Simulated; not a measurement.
**Bands by layer and vacuum level of the (100) face of LiPb (slab Li4Pb3)**

Aim: the bands that angle-resolved photoemission would see on the (100) face of LiPb (slab Li4Pb3), and the vacuum level.

Program: an electronic-structure code. Level of theory: DFT, PBEsol, plane-wave PAW, default files, scalar-relativistic, in the first sound run; inputs show where later runs differ. Results are calculated unless marked as measured.

Most raw output is cut from this account.

**1. The starting structure**

The cell holds 7 atoms: 4 Li and 3 Pb. Its edges and angles: a = 3.542 Å, b = 3.542 Å, c = 23.626 Å, α = 90.0°, β = 90.0°, γ = 90.0°. It derives from LiPb. How the cell was made: not stoichiometric; both faces alike. Regions: L1, 1 atom (1 Li); L2, 1 atom (1 Pb); L3, 1 atom (1 Li); mid, 1 atom (1 Pb); rest, 3 atoms (2 Li and 1 Pb). Vacuum lies along c.

**2. Relaxation**

Levels and vacuum steps follow bond lengths, so the atoms are relaxed first. 3 atoms are held to stand for the bulk.

input.yaml reads:

```yaml
crystal:
  lattice:
    - [3.5418427564, 0.0, 0.0]
    - [0.0, 3.5418427564, 0.0]
    - [0.0, 0.0, 23.6255282692]
  atoms:
    - { symbol: Li, position: [0.5, 0.5, 0.724873877] }
    - { symbol: Pb, position: [1.0, 1.0, 0.649915918] }
    - { symbol: Li, position: [0.5, 0.5, 0.574957959] }
    - { symbol: Pb, position: [1.0, 1.0, 0.5] }
    - { symbol: Li, position: [0.5, 0.5, 0.425042041] }
    - { symbol: Pb, position: [1.0, 1.0, 0.350084082] }
    - { symbol: Li, position: [0.5, 0.5, 0.275126123] }
kpoints:
  mp_grid: { grid: [8, 8, 1] }
scf:
  occupations: { method: fermi_dirac, width: 0.05 }
  n_extra_bands: 8
hamiltonian:
  xc: pbesol
  pseudopotentials: { kind: paw }
output:
  forces: true
  write_potential: true
  volumetric_format: []
relax:
  f_tol: 0.03
  max_steps: 45
  constraints: [{ sites: [2, 3, 4] }]
```

Command:

```
dft run input.yaml --threads 2 --pin off --max-ram 4096MiB --backend cpu --events-out ev --progress --plain --runs-dir out
```

It took 17 s on 2 threads of Arm Neoverse V1, shared host; peak memory 0.57 GiB; 33 s of CPU time.

Relaxation path:

```
step  energy less that of the first step (eV)  largest force component (eV/Å)
   1                                   0.0000                          0.3143
   2                                  -0.0813                          0.0911
   3                                  -0.0936                          0.0352
   4                                  -0.0963                          0.0067
```

The run keeps the 16 symmetry operations that it works with, so distortions that break them were not tested.

The atoms that moved most (Å):

```csv
atom,dx,dy,dz,length
Li1,0.000,0.000,-0.321,0.321
Li7,0.000,0.000,0.321,0.321
Pb6,0.000,0.000,0.056,0.056
Pb2,0.000,0.000,-0.056,0.056
```

This step gave:

- free energy: -36078.1378 eV
- energy at zero smearing: -36078.1251 eV
- smearing term TS: 0.02533 eV
- Fermi energy: 2.309 eV
- symmetry operations: 16
- work function, upper face: 2.9 eV
- work function, lower face: 2.9 eV

The relaxation ends 14 meV an atom lower, with a largest force component of 0.0067 eV/Å on the free atoms.

**3. Bands by layer**

This is the main run. States are solved along the surface zone's path and weighed by where they lie along the normal, since photoemission sees the top layers.

input.yaml reads:

```yaml
crystal:
  lattice:
    - [3.5418427564, 0.0, 0.0]
    - [0.0, 3.5418427564, 0.0]
    - [0.0, 0.0, 23.6255282692]
  atoms:
    - { symbol: Li, position: [0.5, 0.5, 0.7112979864] }
    - { symbol: Pb, position: [1.0, 1.0, 0.6475630326] }
    - { symbol: Li, position: [0.5, 0.5, 0.574957959] }
    - { symbol: Pb, position: [1.0, 1.0, 0.5] }
    - { symbol: Li, position: [0.5, 0.5, 0.425042041] }
    - { symbol: Pb, position: [1.0, 1.0, 0.3524369674] }
    - { symbol: Li, position: [0.5, 0.5, 0.2887020136] }
kpoints:
  mp_grid: { grid: [10, 10, 1] }
scf:
  occupations: { method: fermi_dirac, width: 0.05 }
  n_extra_bands: 8
hamiltonian:
  xc: pbesol
  pseudopotentials: { kind: paw }
output:
  forces: true
  write_potential: true
  volumetric_format: []
  efg: { contact_densities: true }
  dos:
    projected: true
    de: 0.05
    e_range: [-30, 12]
    method: { smearing: { sigma: 0.15, scheme: gaussian } }
  eigenstates:
    kpoints:
      - [0.5, 0.5, 0.0]
      - [0.475, 0.475, 0.0]
      - [0.45, 0.45, 0.0]
      - [0.425, 0.425, 0.0]
      - [0.4, 0.4, 0.0]
      - [0.375, 0.375, 0.0]
      # [... 40 more points ...]
      - [0.5, 0.42857143, 0.0]
      - [0.5, 0.46428571, 0.0]
    e_range: [-8.0, 4.0]
    unfold:
      supercell_matrix: [[1, 0, 0], [0, 1, 0], [0, 0, 1]]
      layers:
        axis: 3
        edges: [0.105818, 0.387563, 0.443782, 0.556218, 0.612437, 0.894182]
```

Elapsed: 19 s, on 2 threads; peak memory 0.66 GiB.

This step gave:

* free energy: -36078.1636 eV
* energy at zero smearing: -36078.1530 eV
* smearing term TS: 0.02136 eV
* Fermi energy: 2.378 eV
* zero of energy: Fermi level
* share of occupied states in no projected shell: 0.0073 of the occupied states in the window
* DOS at the Fermi level: 2.535 states/eV/cell
* work function, upper face: 2.838 eV
* work function, lower face: 2.838 eV

A(k,E), total over k along the path and E. Zero: Fermi level.

Ten even steps from '0' (0.01 eV⁻¹) to '9' (5.83 eV⁻¹), each cell a mean:
```
984201203556665221243235863599
410110123587454202213434220014
120011026751113221012222310121
002001335632225400120000212200
000201476100001212100000021000
210134465200000331000000153112
022256630122222230001122113320
236647610000000032222100004322
432584121000000035200000022444
246652001221112223200012212332
555201200001110001442221121355
531000022000000012432223223335
000000001222222210033233332000
000000000000100000013433200000
000000000000000000000000000000
000000000000000000000000000000
000000000000000000000000000000
000000000000000000000000000000
221000000000000000000000000122
322100000000000000000000002223
222220000000000000000000222322
012222000000000000012222122210
```
Columns: k along the path (Å⁻¹) from 0 to 3.03; rows upwards: E (eV) from -7.7 to 2.65.

A(k,E), top over k along the path and E. Zero: Fermi level.

Ten even steps from '0' (0.00 eV⁻¹) to '9' (1.78 eV⁻¹), each cell a mean:
```
874202213456554232254457974588
410120132586454213324544210014
120012026841114331013222310121
002001336633335400120000212200
000201486100001212100000031000
100133574200000431000000153001
011146720123332230001122113210
124447510000000032232110003321
322673122000000025200000011433
357531001321112323200001101343
654200100012221001431110121456
320000011000000011332122233223
000000000111111100033234421000
000000000000000000013432100000
000000000000000000000000000000
000000000000000000000000000000
000000000000000000000000000000
000000000000000000000000000000
221000000000000000000000000122
332100000000000000000000002233
223210000000000000000000122322
012321000000000000001222133110
```
Columns: k along the path (Å⁻¹) from 0 to 3.03; rows upwards: E (eV) from -7.7 to 2.65.

A(k,E), middle over k along the path and E. Zero: Fermi level.

Ten even steps from '_' (0.00 eV⁻¹) to '@' (1.58 eV⁻¹), each cell a mean:
```
@@##::..________::++----**==**::..____..______::++--..::%%@@
::..____..______--++==**--==--..__________....::..::____..::
________....__::++--++____..::..________::::::::::..________
__________..--++--++..______::--____....________....::______
__________..**++++::________..::::....____________....______
::..____::**==++++..__________----________________--::....::
__::::--##======__..::::::::::::--..______________..::++::__
--++@@@@::====__________________::--________________==::==--
##++::::++++..__________________::::..____________::::==++##
__....++++::______________________::--______..::::..==++..__
::==**--__..::____________________..--++::::::..--==....--::
**==..________::..______________..::==--==--==++--....--==**
________________..::::::..::::::..__..::::::....::----..____
________________________..____________::--------::__________
__________________________________________..________________
____________________________________________________________
____________________________________________________________
____________________________________________________________
====..________________________________________________::====
__..--::__________________________________________..----____
==::__::--____________________________________..----..__::==
..::==....--__________________________..--====--..__..==::..
```
Columns: k along the path (Å⁻¹) from 0 to 3.03; rows upwards: E (eV) from -7.7 to 2.65.

Peaks of A(k,E) at the labelled points: for each region the eleven nearest the zero at most, each over 6 % of that point's highest, and the highest may be left out; weight and spread sum the levels within three half widths or 0.3 eV, so near peaks share levels. Peaks of the spectral function, the first 40 of 67 rows:

```csv
point,weight on,E (eV),A (1/eV),weight near the peak,rms spread of levels (eV)
M,total,-7.14,3.318,1,0
M,total,-6.62,3.359,1,0
M,total,-5.98,3.3,1,0
M,total,-2.62,6.624,2,0
M,total,-2.1,6.682,2,0
M,total,-1.16,6.476,2,0
M,total,0.06,3.273,1,0
M,total,1.86,3.684,1,0
M,total,2.32,7.307,3,0.082
M,top,-7.14,0.616,0.177,0
M,top,-6.62,1.357,0.416,0
M,top,-5.98,0.867,0.259,0
M,top,-2.62,1.418,0.414,0
M,top,-2.1,2.659,0.814,0
M,top,-1.16,1.551,0.476,0
M,top,0.06,0.587,0.176,0
M,top,1.86,1.188,0.329,0
M,top,2.32,2.304,0.834,0.067
M,middle,-7.14,1.556,0.486,0
M,middle,-5.98,1.377,0.428,0
M,middle,-2.62,2.317,0.723,0
M,middle,-2.12,0.219,0.031,0
M,middle,-1.16,3.085,0.967,0
M,middle,0.06,0.899,0.274,0
M,middle,1.88,0.271,0.044,0
M,middle,2.46,2.288,1.204,0.155
Γ,total,-3.44,3.212,1,0
Γ,total,-2.1,3.201,1,0
Γ,total,-0.44,3.241,1,0
Γ,total,0.98,3.293,1,0
Γ,total,1.9,3.61,1,0
Γ,total,2.38,6.917,2,0
Γ,top,-3.44,0.629,0.194,0
Γ,top,-2.1,1.167,0.366,0
Γ,top,-0.44,1.112,0.343,0
Γ,top,0.98,1.347,0.414,0
Γ,top,1.9,1.23,0.353,0
Γ,top,2.38,1.473,0.411,0
Γ,middle,-3.44,0.798,0.25,0
Γ,middle,-0.44,0.734,0.228,0
```

The DOS has structure finer than the step of the table below, so its rows give means over 1 eV, whole bins alone (the curve runs from -18.7 to 2.38 eV). Peaks (eV: height): total -16.6: 82.5; Pb 6p -2.6: 2.61, -2.2: 3.30, -0.8: 2.76, -0.3: 2.49; Pb 6s -8.2: 2.09, -0.4: 0.294; Li 2s -9.4: 0.438, 1.2: 0.618.

* holds the states left over by the projection beside any projected weight of its own. The DOS by E, zero at the Fermi level; means over each step; values in states/eV/cell:

```csv
E (eV),total,Pb 6p,Pb 6s,Li 2s,Li 2p*,Pb 5d
-18,0,0,0,0,0,0
-17,21.6,0.0198,0.00713,0.0186,0,21.6
-16,8.35,0.00861,0.00259,0.00350,0,8.34
-15,0,0,0,0,0,0
-14,0,0,0,0,0,0
-13,0,0,0,0,0,0
-12,0,0,0,0,0,0
-11,0.00421,7.2e-5,0.00223,0.00191,3.6e-6,0
-10,0.781,0.0419,0.469,0.268,0.00166,6.9e-4
-9,2.13,0.203,1.62,0.289,0.00974,0.00573
-8,2.04,0.248,1.71,0.0687,0.00927,0.00509
-7,0.896,0.0954,0.791,0.00558,0.00277,0.00135
-6,0.150,0.00985,0.140,1.5e-4,2.3e-4,0
-5,0,0,0,0,0,0
-4,0.236,0.191,0.00143,0.0403,0.00309,2.2e-4
-3,2.29,1.93,0.0538,0.260,0.0381,0.00403
-2,3.27,2.79,0.156,0.232,0.0843,0.00658
-1,2.80,2.29,0.199,0.209,0.0999,0.00644
0,2.48,1.77,0.232,0.303,0.165,0.00550
1,2.58,1.64,0.211,0.448,0.274,0.00486
```

Simulated valence spectra by photon energy, shown to 13 eV, since a deeper line would dwarf them at some energies; the 100 % can be that line's tail at the edge; this run's widths, added to any smearing of the DOS itself: Gaussian 0.2 eV, Lorentzian 0.05 eV plus 0.05 an eV of depth. Intensity against binding energy, zero at the Fermi level; values in % of the maximum within 13 eV:

| binding energy (eV) | 21.2 eV | 100 eV | 1486.7 eV | 5414.7 eV |
| --- | --- | --- | --- | --- |
| -1 | 1.07 | 4.85 | 5.26 | 3.59 |
| 0 | 37.4 | 24.0 | 34.8 | 36.2 |
| 1 | 78.4 | 44.0 | 69.7 | 75.0 |
| 2 | 97.8 | 52.2 | 83.2 | 89.5 |
| 3 | 66.8 | 39.0 | 56.9 | 59.5 |
| 4 | 7.89 | 12.3 | 14.7 | 12.0 |
| 5 | 1.70 | 11.1 | 12.5 | 8.84 |
| 6 | 3.23 | 15.1 | 21.1 | 17.9 |
| 7 | 11.8 | 27.0 | 50.3 | 50.8 |
| 8 | 23.9 | 43.7 | 87.1 | 91.8 |
| 9 | 24.4 | 50.4 | 88.5 | 90.3 |
| 10 | 10.2 | 41.8 | 52.7 | 43.9 |
| 11 | 1.71 | 44.2 | 46.1 | 29.2 |
| 12 | - | 63.5 | 64.1 | 38.3 |

Maxima picked by a test of local sharpness, so broad peaks and shoulders can be missing; peaks within 0.45 eV of a curve's cut are left out. Valence peaks, by row:

```csv
photon energy (eV),binding energy (eV),height (% of the maximum within 13 eV),main shell,its share (%)
21.2,8.6,26.74,Pb 6s,61.85
21.2,2.1,100,Pb 6p,94.3
21.2,0.85,88.51,Pb 6p,92.21
21.2,0.4,83.98,Pb 6p,90.51
100,16.6,6171,Pb 5d,99.99
100,8.85,51.04,Pb 5d,46.69
100,2.1,52.61,Pb 6p,70.83
100,0.85,48.88,Pb 6p,66.68
100,0.35,48.25,Pb 6p,63.19
1487,16.6,6154,Pb 5d,99.98
1487,8.6,95.53,Pb 6s,70.66
1487,2.1,84.85,Pb 6p,81.66
1487,0.85,78.05,Pb 6p,76.55
1487,0.4,73.85,Pb 6p,75.11
5415,16.6,3585,Pb 5d,99.97
5415,8.55,100,Pb 6s,80.89
5415,2.1,91.41,Pb 6p,85.46
5415,0.8,84.34,Pb 6p,79.8
5415,0.4,79.79,Pb 6p,78.25
```

The planar mean, electrostatic potential oscillates, so the rows of the table below give means over windows of 1.18 Å about each position, cut where the curve ends. Its maxima inside the range that stand out by 2 % of the span (Å: eV): 9.5: -0.861, 10.6: -0.730, 13.0: -0.730, 14.2: -0.861. Its minima: 8.3: -9.31, 10.0: -2.03, 11.8: -9.22, 13.6: -2.03, 15.4: -9.31.

From the Fermi level. The planar mean, electrostatic potential by z; means over each step:

z (Å), planar mean, electrostatic potential (eV) and a bar from the least value:
```
     0.59       2.84 ##############################
     1.77       2.84 ##############################
     2.95       2.83 ##############################
     4.13       2.77 ##############################
     5.31       2.26 ############################
     6.49      -0.87 ##################
     7.67      -5.85 #
     8.85      -6.15 
    10.03      -1.45 ################
    11.21      -5.57 ##
    12.39      -5.75 #
    13.57      -1.44 ################
    14.75      -5.97 #
    15.93      -6.00 
    17.11      -0.95 #################
    18.29       2.23 ############################
    19.47       2.77 ##############################
    20.65       2.83 ##############################
    21.83       2.84 ##############################
    23.01       2.84 ##############################
```

Recipe: projected DOS times atomic cross section and asymmetry factor (linear light, 54.7° from the polarisation), occupied states only, Fermi edge at 77 K, a Lorentzian width of 0.05 eV growing by 0.05 eV per eV of binding energy, and a resolution of 0.2 eV. Each atom is damped by exp[−depth/(λ cos θ)], θ = 45° from the normal, λ from the universal curve. Curves are cut 10 eV under the photon energy, above any shell that the free atom's threshold puts out of reach, or at the lower edge of the window: 11.2 eV at 21.2 eV, 18.8 eV at 100 eV, 18.8 eV at 1486.7 eV and 18.8 eV at 5414.7 eV. A star in tables and legends marks shells that hold the states left over by the projection (0.7 % of the filled ones), a stand-in for orbitals that the files don't project on. Matrix elements of the solid and inelastic losses aren't modelled, nor non-dipole terms, which matter above 3 keV.

How the area divides among the shells (%):

```
shell  21.2 eV  100 eV  1486.7 eV  5414.7 eV
Li 2s      6.7     0.3        0.0        0.0
Pb 6s     14.5     0.7        2.2        4.4
Pb 6p     78.5     1.2        2.2        4.0
Pb 5d      0.0    97.7       95.6       91.5
```

Regions along c: top from 14.5 to 21.1 Å, middle from 10.5 to 13.1 Å.

States with weight above 0.08 nearest the zero at M of the zone, within the window kept, -8.0 to 2.7 eV (levels that the program groups as degenerate share a row):

```csv
E (eV),"weight, total","weight, top","weight, middle"
-6.61,1.00,0.42,0.01
-5.98,1.00,0.26,0.43
-2.62,2.00,0.41,0.72
-2.10,2.00,0.81,0.03
-1.17,2.00,0.48,0.97
0.05,1.00,0.18,0.27
1.87,1.00,0.33,0.04
2.27,1.00,0.27,0.29
2.33,1.00,0.41,0.00
2.47,1.00,0.15,0.61
```

States with weight above 0.08 nearest the zero at Γ of the zone, within the window kept, -8.0 to 2.7 eV (levels that the program groups as degenerate share a row):

```csv
E (eV),"weight, total","weight, top","weight, middle"
-3.44,1.00,0.19,0.25
-2.09,1.00,0.37,0.04
-0.44,1.00,0.34,0.23
0.99,1.00,0.41,0.02
1.90,1.00,0.35,0.16
2.39,2.00,0.41,0.70
```

States with weight above 0.08 nearest the zero at X of the zone, within the window kept, -8.0 to 2.7 eV (levels that the program groups as degenerate share a row):

```
E (eV)  weight, total  weight, top  weight, middle
 -7.60           1.00         0.25            0.45
 -3.86           1.00         0.21            0.39
 -3.50           1.00         0.42            0.01
 -2.98           1.00         0.22            0.51
 -2.21           1.00         0.19            0.24
 -0.63           1.00         0.34            0.05
  1.63           1.00         0.31            0.27
  2.11           1.00         0.39            0.06
  2.29           1.00         0.47            0.01
```

The largest force component on a free atom is 0.033 eV/Å, a little over the usual target of 0.03 eV/Å. The work function differs by 0.06 eV from that of the relaxation's coarser mesh, a measure of the mesh error. At the Fermi level the DOS is 2.54 states/eV a cell, and on the broadened curves Pb 6p holds 72 % of the total there.

**4. With spin–orbit coupling**

This step: DFT, PBEsol, plane-wave PAW, default files, with spin-orbit coupling.

Spin–orbit coupling splits and shifts levels of heavy atoms, so the bands are solved again with spinors.

input.yaml reads:

```yaml
crystal:
  lattice:
    - [3.5418427564, 0.0, 0.0]
    - [0.0, 3.5418427564, 0.0]
    - [0.0, 0.0, 23.6255282692]
  atoms:
    - { symbol: Li, position: [0.5, 0.5, 0.7112979864] }
    - { symbol: Pb, position: [1.0, 1.0, 0.6475630326] }
    - { symbol: Li, position: [0.5, 0.5, 0.574957959] }
    - { symbol: Pb, position: [1.0, 1.0, 0.5] }
    - { symbol: Li, position: [0.5, 0.5, 0.425042041] }
    - { symbol: Pb, position: [1.0, 1.0, 0.3524369674] }
    - { symbol: Li, position: [0.5, 0.5, 0.2887020136] }
kpoints:
  mp_grid: { grid: [10, 10, 1] }
  band_path:
    path: [[0.5, 0.5, 0.0], [0.0, 0.0, 0.0], [0.5, 0.0, 0.0], [0.5, 0.5, 0.0]]
    npoints: 20
scf:
  occupations: { method: fermi_dirac, width: 0.05 }
  n_extra_bands: 16
hamiltonian:
  xc: pbesol
  pseudopotentials: { kind: paw_fr }
output:
  forces: true
  write_potential: true
  volumetric_format: []
  fatbands: true
magnetization:
  noncollinear: true
  spin_orbit: true
```

It took 4.9 min on 2 threads; peak memory 1.6 GiB; 9.8 min of CPU time.

Numbers from this step:

```yaml
free_energy: -36191.7030 eV
energy_at_zero_smearing: -36191.6950 eV
smearing_term_ts: 0.01596 eV
fermi_energy: 2.440 eV
work_function_upper_face: 2.725 eV
work_function_lower_face: 2.725 eV
```

The electronic bands at the labelled points (eV, zero at the Fermi level; # counts the bands kept):

| point | #7 | #8 | #9 | #10 | #11 | #12 | #13 | #14 |
| --- | --- | --- | --- | --- | --- | --- | --- | --- |
| M | -2.01 | -2.01 | -1.72 | -1.72 | -0.76 | -0.76 | 0.24 | 0.24 |
| halfway | -0.41 | -0.41 | -0.37 | -0.37 | 0.00 | 0.00 | 0.06 | 0.06 |
| Γ | 0.82 | 0.82 | 1.23 | 1.23 | 2.27 | 2.27 | 2.31 | 2.31 |
| halfway | -0.88 | -0.88 | -0.36 | -0.36 | 0.19 | 0.19 | 1.54 | 1.54 |
| X | -2.13 | -2.13 | -0.68 | -0.68 | 1.49 | 1.49 | 2.06 | 2.06 |
| halfway | -1.34 | -1.34 | -0.06 | -0.06 | 0.07 | 0.07 | 0.77 | 0.77 |
| M | -2.01 | -2.01 | -1.72 | -1.72 | -0.76 | -0.76 | 0.24 | 0.24 |

The two runs compared:

```
                      quantity  this run  base run  difference
work function, upper face (eV)    2.7252     2.838      -0.113
work function, lower face (eV)    2.7252     2.838      -0.113
```

The two runs differ clearly in the work function, upper face: 2.73 eV against 2.84 eV.

(Part 1 of 2 ends here.)

[Logs are printed without paths, hosts, clocks, repeated set-up lines and the standing remarks that a program may print on its own settings, such as how far it seeks lower states.]

[Hosts, paths, dates, database ids (printed as entryN), source tags and the programs' standing remarks are cut or masked in the printed files.]

[Maps of the electrostatic potential energy from the program leave out the sawtooth potential of an applied field or a dipole correction, so their vacuum need not be flat; work functions include it.]
